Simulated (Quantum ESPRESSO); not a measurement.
# TiBrO: magnetism against biaxial strain, part 2 of 2

Aim: follow moments and order energies of TiBrO with biaxial strain.

Quantum ESPRESSO 7.5; PBE with U = 3 eV on Ti d (ortho-atomic projectors); plane waves with GBRV 1.5 PBE potentials, no spin-orbit coupling.

So far, absolute magnetization (μB): step 2 (biaxial 0.96, ferro ++) 2.09.

## 4. Biaxial 0.96, no spin polarisation

pw.in reads:

```
&CONTROL
  calculation = 'scf'
  prefix = 'pwscf'
  outdir = './tmp'
  pseudo_dir = './pseudo'
  disk_io = 'nowf'
  tprnfor = .true.
  tstress = .true.
/
&SYSTEM
  ibrav = 0
  celldm(1) = 8
  nat = 6
  ntyp = 3
  ecutwfc = 40
  ecutrho = 280
  nbnd = 35
  occupations = 'smearing'
  smearing = 'fd'
  degauss = 0.00367493
/
&ELECTRONS
  conv_thr = 1.2d-08
  electron_maxstep = 150
  mixing_beta = 0.3
/
ATOMIC_SPECIES
Ti     47.8670 ti_pbe_v1.4.uspp.F.UPF
Br     79.9040 br_pbe_v1.4.uspp.F.UPF
O      15.9990 o_pbe_v1.2.uspp.F.UPF
CELL_PARAMETERS alat
   0.7907369995884    0.0000000000000    0.0000000000000
   0.0000000000000    0.8587671400749    0.0000000000000
   0.0000000000000    0.0000000000000    2.0146842646166
ATOMIC_POSITIONS crystal
Ti      0.0000000000    0.5000000000    0.1108000000
Ti      0.5000000000    0.0000000000    0.8892000000
Br      0.5000000000    0.5000000000    0.3280000000
Br      0.0000000000    0.0000000000    0.6720000000
O       0.5000000000    0.5000000000    0.9450000000
O       0.0000000000    0.0000000000    0.0550000000
K_POINTS automatic
6 6 6 0 0 0
HUBBARD {ortho-atomic}
U Ti-3d 3.0000
```

Launch:

```
$ OMP_NUM_THREADS=1 mpirun -n 2 pw.x -nk 2 -in pw.in > pw.out
```

Output:

```text
     [... lines left out ...]
Program PWSCF v.7.5 starts
     [... lines left out ...]
     number of atoms/cell      =            6
     [... lines left out ...]
     number of electrons       =        50.00
     number of Kohn-Sham states=           35
     kinetic-energy cutoff     =      40.0000  Ry
     charge density cutoff     =     280.0000  Ry
     scf convergence threshold =      1.2E-08
     [... lines left out ...]
      8 Sym. Ops., with inversion, found ( 4 have fractional translation)
     [... lines left out ...]
     number of k points=    64  Fermi-Dirac smearing, width (Ry)=  0.0037
     [... lines left out ...]
     iteration # 14     ecut=    40.00 Ry     beta= 0.30
     [... lines left out ...]
     Tr[ns(  1)] =   2.23502
     [... lines left out ...]
     Tr[ns(  2)] =   2.23502
     [... lines left out ...]
     the Fermi energy is     9.3035 ev
!    total energy              =    -397.03136880 Ry
     estimated scf accuracy    <          4.5E-09 Ry
     smearing contrib. (-TS)   =      -0.00122306 Ry
     [... lines left out ...]
     convergence has been achieved in  14 iterations
     [... lines left out ...]
     Total force =     0.079693     Total SCF correction =     0.000042
     [... lines left out ...]
          total   stress  (Ry/bohr**3)                   (kbar)     P=      130.51
     [... lines left out ...]
```

It took 60 s on 2 MPI ranks of Intel Xeon Platinum 8488C (Sapphire Rapids), shared host; peak memory 0.46 GiB; 2 min of CPU time.

Numbers from this step:

* smearing term TS: 0.01664 eV
* pressure: 13.05 GPa
* final state: non-magnetic (no spin polarisation)

## 5. Biaxial 1.04, ferro ++

Edit pw.in of step 4 so:

```diff
@@ -16,3 +16,3 @@
   ecutrho = 280
-  nbnd = 35
+  nbnd = 36
   occupations = 'smearing'
@@ -20,2 +20,6 @@
   degauss = 0.00367493
+  nspin = 2
+  starting_magnetization(1) = 0.0833
+  starting_magnetization(2) = 0
+  starting_magnetization(3) = 0
 /
@@ -31,4 +35,4 @@
 CELL_PARAMETERS alat
-   0.7907369995884    0.0000000000000    0.0000000000000
-   0.0000000000000    0.8587671400749    0.0000000000000
+   0.8566317495541    0.0000000000000    0.0000000000000
+   0.0000000000000    0.9303310684145    0.0000000000000
    0.0000000000000    0.0000000000000    2.0146842646166
```

Output:

```text
     [... lines left out ...]
Program PWSCF v.7.5 starts
     [... lines left out ...]
     number of atoms/cell      =            6
     [... lines left out ...]
     number of electrons       =        50.00
     number of Kohn-Sham states=           36
     kinetic-energy cutoff     =      40.0000  Ry
     charge density cutoff     =     280.0000  Ry
     scf convergence threshold =      1.2E-08
     [... lines left out ...]
      8 Sym. Ops., with inversion, found ( 4 have fractional translation)
     [... lines left out ...]
     number of k points=    64  Fermi-Dirac smearing, width (Ry)=  0.0037
     [... lines left out ...]
     iteration # 14     ecut=    40.00 Ry     beta= 0.30
     [... lines left out ...]
     Magnetic moment per site  (integrated on atomic sphere of radius R)
     atom   1 (R=0.197)  charge=  8.7412  magn=  0.7283
     atom   2 (R=0.197)  charge=  8.7412  magn=  0.7283
     atom   3 (R=0.253)  charge=  5.0026  magn= -0.0085
     atom   4 (R=0.253)  charge=  5.0026  magn= -0.0085
     atom   5 (R=0.197)  charge=  5.5658  magn= -0.0195
     atom   6 (R=0.197)  charge=  5.5658  magn= -0.0195
     [... lines left out ...]
     Tr[ns(  1)] (up, down, total) =   1.54401  0.52745  2.07146
     [... lines left out ...]
     Tr[ns(  2)] (up, down, total) =   1.54401  0.52745  2.07146
     [... lines left out ...]
     the Fermi energy is     6.2696 ev
!    total energy              =    -397.18355680 Ry
     estimated scf accuracy    <       0.00000001 Ry
     smearing contrib. (-TS)   =      -0.00000000 Ry
     [... lines left out ...]
     total magnetization       =     2.00 Bohr mag/cell
     absolute magnetization    =     2.16 Bohr mag/cell
     convergence has been achieved in  14 iterations
     [... lines left out ...]
     Total force =     0.030910     Total SCF correction =     0.000164
     [... lines left out ...]
          total   stress  (Ry/bohr**3)                   (kbar)     P=      -27.24
     [... lines left out ...]
```

Elapsed: 2.1 min, on 2 MPI ranks; peak memory 0.67 GiB.

This step gave:

- smearing term TS: 1.39e-9 eV
- pressure: -2.724 GPa
- magnetization: 2 μB
- absolute magnetization: 2.157 μB
- final state: ferromagnetic
- largest moment: 0.7283 μB

## 6. The series

The runs not shown differ from these in the moved quantity alone.

States, by row:

```csv
biaxial,ferro ++,antiferro +-,no spin polarisation
0.96,ferromagnetic,-,non-magnetic
0.98,ferromagnetic,antiferromagnetic,non-magnetic
1,ferromagnetic,antiferromagnetic,non-magnetic
1.02,ferromagnetic,antiferromagnetic,non-magnetic
1.04,ferromagnetic,antiferromagnetic,non-magnetic
```

Largest site moment against biaxial:

```csv
biaxial (factor),ferro ++ (μB),antiferro +- (μB)
0.9600,0.655,-
0.9800,0.674,0.666
1.0000,0.692,0.688
1.0200,0.711,0.707
1.0400,0.728,0.725
```

Energy less that of the parallel start against biaxial; values in meV a seeded atom:

```csv
biaxial (factor),antiferro +-,no spin polarisation
0.9600,-,681
0.9800,548,750
1.0000,0.583,811
1.0200,0.707,865
1.0400,0.769,911
```

Energy over the lowest against biaxial; values in meV an atom:

```csv
biaxial (factor),ferro ++,antiferro +-,no spin polarisation
0.9600,126,-,353
0.9800,55.2,238,305
1.0000,14.5,14.7,285
1.0200,0,0.236,288
1.0400,7.96,8.22,312
```

## 7. What came out

```yaml
moment_parallel_start: 0.655 to 0.728 μB
states_met_from_these_starts: antiferromagnetic and ferromagnetic
```

In words: The moment of the parallel start goes from 0.655 μB at 0.96 to 0.728 μB at 1.04. The net moment of the cell goes from 2 to 2 μB. The radius of the spheres follows the nearest distance, so part of the change of the site moments is the spheres'. The largest moment of the start antiferro +- lies between 0.666 and 0.725 μB. Dashes mark runs that did not finish or were not started for lack of time. Under a U these runs seem to end in unlike orbital states: the fillings of their corrected shells differ, or their energies lie too far apart for exchange alone. The differences are then no exchange energies, and the ranking says little of the magnetic order. Seeding all runs from one set of occupation matrices is the usual remedy.

[Logs and program files are shortened in this print: banners, set-up blocks, solver, clock and traceback lines can be left out without a mark of their own.]

[Logs are printed without paths, hosts, clocks, repeated set-up lines and the standing remarks that a program may print on its own settings, such as how far it seeks lower states.]

[Hosts, paths, dates, database ids (printed as entryN), source tags and the programs' standing remarks are cut or masked in the printed files.]

[Where a cell is said to come from a database of computed structures, the database is the Materials Project.]
